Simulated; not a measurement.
**Predicting a coupling of Fe2B from a short series in isotropic strain**

One exchange coupling of Fe2B was computed for several values of isotropic strain. Fit a simple law to all rows but one, and predict the row left out.

Method: PBEsol; plane-wave spin-polarised DFT, collinear, default PAW files, exchange couplings from one run's states.

The database entry behind the starting cell differs from later determinations by our own check (0.1 to 0.3 % short, probably kX units), so it need not match the best structure at ambient conditions.

In doubt: couplings from runs with rigid moments are approximate, which bears on exchange couplings and what follows from them; warnings of the run leave room for a lower electronic state (in some of the runs), so energies may not be the lowest and differences between runs may mislead.

## 1. Set-up

The structure is tetragonal, space group I4/mcm (No. 140). The conventional cell has a = 5.099 Å, b = 5.099 Å, c = 4.240 Å, α = 90.00°, β = 90.00°, γ = 90.00°. Nearest to Fe lie 4 B at 2.18 Å and 3 Fe at 2.41 to 2.43 Å. Nearest to B lie 2 B at 2.12 Å and 8 Fe at 2.18 Å. Farther neighbours are not listed.

## 2. The reference run

Input file input.yaml:

```yaml
crystal:
  lattice:
    - [-2.5495, 2.5495, 2.12]
    - [2.5495, -2.5495, 2.12]
    - [2.5495, 2.5495, -2.12]
  atoms:
    - { symbol: Fe, position: [0.167, 0.667, 0.834], spin: 1.9 }
    - { symbol: Fe, position: [0.333, 0.167, 0.5], spin: 1.9 }
    - { symbol: Fe, position: [0.833, 0.333, 0.166], spin: 1.9 }
    - { symbol: Fe, position: [0.667, 0.833, 0.5], spin: 1.9 }
    - { symbol: B, position: [0.75, 0.75, 0.0] }
    - { symbol: B, position: [0.25, 0.25, 0.0] }
magnetization:
  spin_polarized: true
kpoints:
  mp_grid: { grid: [10, 10, 10] }
  band_path:
    path:
      - [0.0, 0.0, 0.0]
      - [0.0, 0.0, 0.5]
      - [-0.5, 0.5, 0.5]
      - [0.0, 0.0, 0.0]
      - [0.4228628615, 0.4228628615, -0.4228628615]
      - [-0.4228628615, 0.5771371385, 0.4228628615]
      - [-0.5, 0.5, 0.5]
    npoints: 11
hamiltonian:
  xc: pbesol
scf:
  occupations: { method: fermi_dirac, width: 0.1 }
  lower_state_search: "off"
output:
  write_bands: true
  eigenstates:
    nscf_kmesh: { grid: [10, 10, 10] }
    top_band: c70
    exchange_couplings: { magnetic: [{ species: Fe }], moments: rigid }
checkpoint:
  read: ground.run
```

On the command line:

```bash
> dft run input.yaml --threads 4 --pin off --max-ram 8192MiB --backend cpu --events-out ev --progress --plain --runs-dir out
```

Numbers of over 12 decimals in the logs are rounded to 6 here.

The log of the run:

```text
[...]
k-point 0 ↑: bands = [... 31 lower, 16.4061, 16.4061, 16.6494, 17.2216, 17.2216, 17.6506, 18.6368, 19.6938, ... 8 higher]
  k-point 1 ↑: bands = [... 31 lower, 16.2780, 16.3641, 16.7628, 17.2147, 17.2766, 17.6561, 18.5766, 19.2778, ... 8 higher]
  k-point 2 ↑: bands = [... 31 lower, 16.2395, 16.2484, 16.9095, 17.1934, 17.3909, 17.6688, 18.5035, 18.5768, ... 8 higher]
  k-point 101 ↓: bands = [... 31 lower, 18.1040, 18.3803, 18.3803, 18.9941, 19.5115, 19.5115, 19.5741, 19.8684, ... 8 higher]
[key lines of the parts left out:]
SCF converged after 2 iterations
Magnetization: 7.3203 μB (38.6601 up, 31.3399 down)
Free energy (F): -18102.929993 eV
Fermi energy:    18.203865 eV
```

It took 31 s on 4 threads of Intel Xeon Platinum 8488C (Sapphire Rapids), shared host; peak memory 0.98 GiB; 2 min of CPU time.

The state is ferromagnetic, the couplings are taken by the formula for rigid moments, and E = −Σ J_ij e_i·e_j over ordered pairs of unit vectors. The series follows the Fe–Fe pairs at 2.43 Å that are the strongest in this run. The other runs scale the cell and the atoms with it by 1 + ε, without relaxing, and converge the same order anew.

## 3. The series

| strain ε (%) | J (meV) | mean-field temperature (K) | largest moment (μB) | cheapest rotation on the mesh | gap |
| --- | --- | --- | --- | --- | --- |
| -4 | 14.71 | 810 | 1.39 | not negative | none |
| -2 | 21.43 | 999 | 1.64 | not negative | none |
| -1 | ? | ? | ? | ? | ? |
| 0 | 27.35 | 1173 | 1.87 | not negative | none |
| +1 | 29.71 | 1252 | 1.97 | not negative | none |
| +2 | 31.56 | 1320 | 2.06 | not negative | none |
| +4 | 34.46 | 1436 | 2.23 | not negative | none |

The cheapest rotation is the lowest energy of a small turn of the moments; a negative one marks a state that is not the lowest by its couplings. Wanted: J at strain ε = -1 %.

## 4. The fit

J is a net of several terms, and no law is assured; as a first guess try a power of the distance, |J| ∝ d^(−n), a straight line of ln|J| against ln(1 + ε): ln|J| = a + b ln(1 + ε), with n = −b.

| x = ln(1 + ε) | y = ln\|J\| | x − x̄ | y − ȳ | fit |
| --- | --- | --- | --- | --- |
| -0.04082 | 2.689 | -0.0421 | -0.552 | 2.793 |
| -0.02020 | 3.065 | -0.0215 | -0.176 | 3.012 |
| 0 | 3.309 | -0.00132 | 0.0678 | 3.227 |
| 0.009950 | 3.391 | 0.00863 | 0.151 | 3.333 |
| 0.01980 | 3.452 | 0.0185 | 0.211 | 3.437 |
| 0.03922 | 3.540 | 0.0379 | 0.299 | 3.644 |

With x̄ = 0.001325 and ȳ = 3.241, least squares gives b = Σ(x − x̄)(y − ȳ)/Σ(x − x̄)² = 10.63 and a = ȳ − b x̄ = 3.227. At x = -0.01005 the line gives y = 3.120, so J = 22.6 meV.

## 5. Outcome

- J predicted by the fit: 22.6 meV
- J of the withheld run: 24.6 meV
- mean-field temperature of the withheld run: 1092 K
- largest moment of the withheld run: 1.76 μB
- its cheapest rotation and gap: not negative, none

In words: The fit predicts 22.6 meV, and the withheld run gave 24.6 meV: a miss of 8.0 %. The line holds the rows used within 12 % of J, so the simple law is only rough over this range. No exponent is read from so poor a fit. At constrained moments the reference run gives 34.2 meV for these pairs.

**Limits.** Computed site moments are counted inside spheres whose size follows the cell. Couplings at rigid moments can miss size and sign. Atoms were strained with the cell and not relaxed. Temperatures are mean-field values for classical spins, which lie above the model's own transition. Against total energies, these couplings put the other orders at 117 meV («antiferro q=(0,1/2,0) +−+−+−+−», self-consistent 103), 176 meV («antiferro q=(1/2,1/2,1/2) +−+−−+−+», self-consistent 141) and 216 meV («antiferro ++−−», self-consistent 180) a magnetic atom above «ferro ++++» (free energies at a smearing of 0.1 eV; pairs out to 6.6 Å, the last 1 Å of which moves the sums by up to 6.9 meV; q in fractions of the reciprocal vectors of the smallest cell). The cell is a database entry; whether it is the phase that this substance takes at low temperature was not checked, so the results belong to this structure alone. The program's own search for lower states was off in the run that this rests on.

[Logs and program files are shortened in this print: banners, set-up blocks, solver, clock and traceback lines can be left out without a mark of their own.]

[Logs are printed without paths, hosts, clocks, repeated set-up lines and the standing remarks that a program may print on its own settings, such as how far it seeks lower states.]

[Hosts, paths, dates, database ids (printed as entryN), source tags and the programs' standing remarks are cut or masked in the printed files.]

[Where a cell is said to come from a database of computed structures, the database is the Materials Project.]
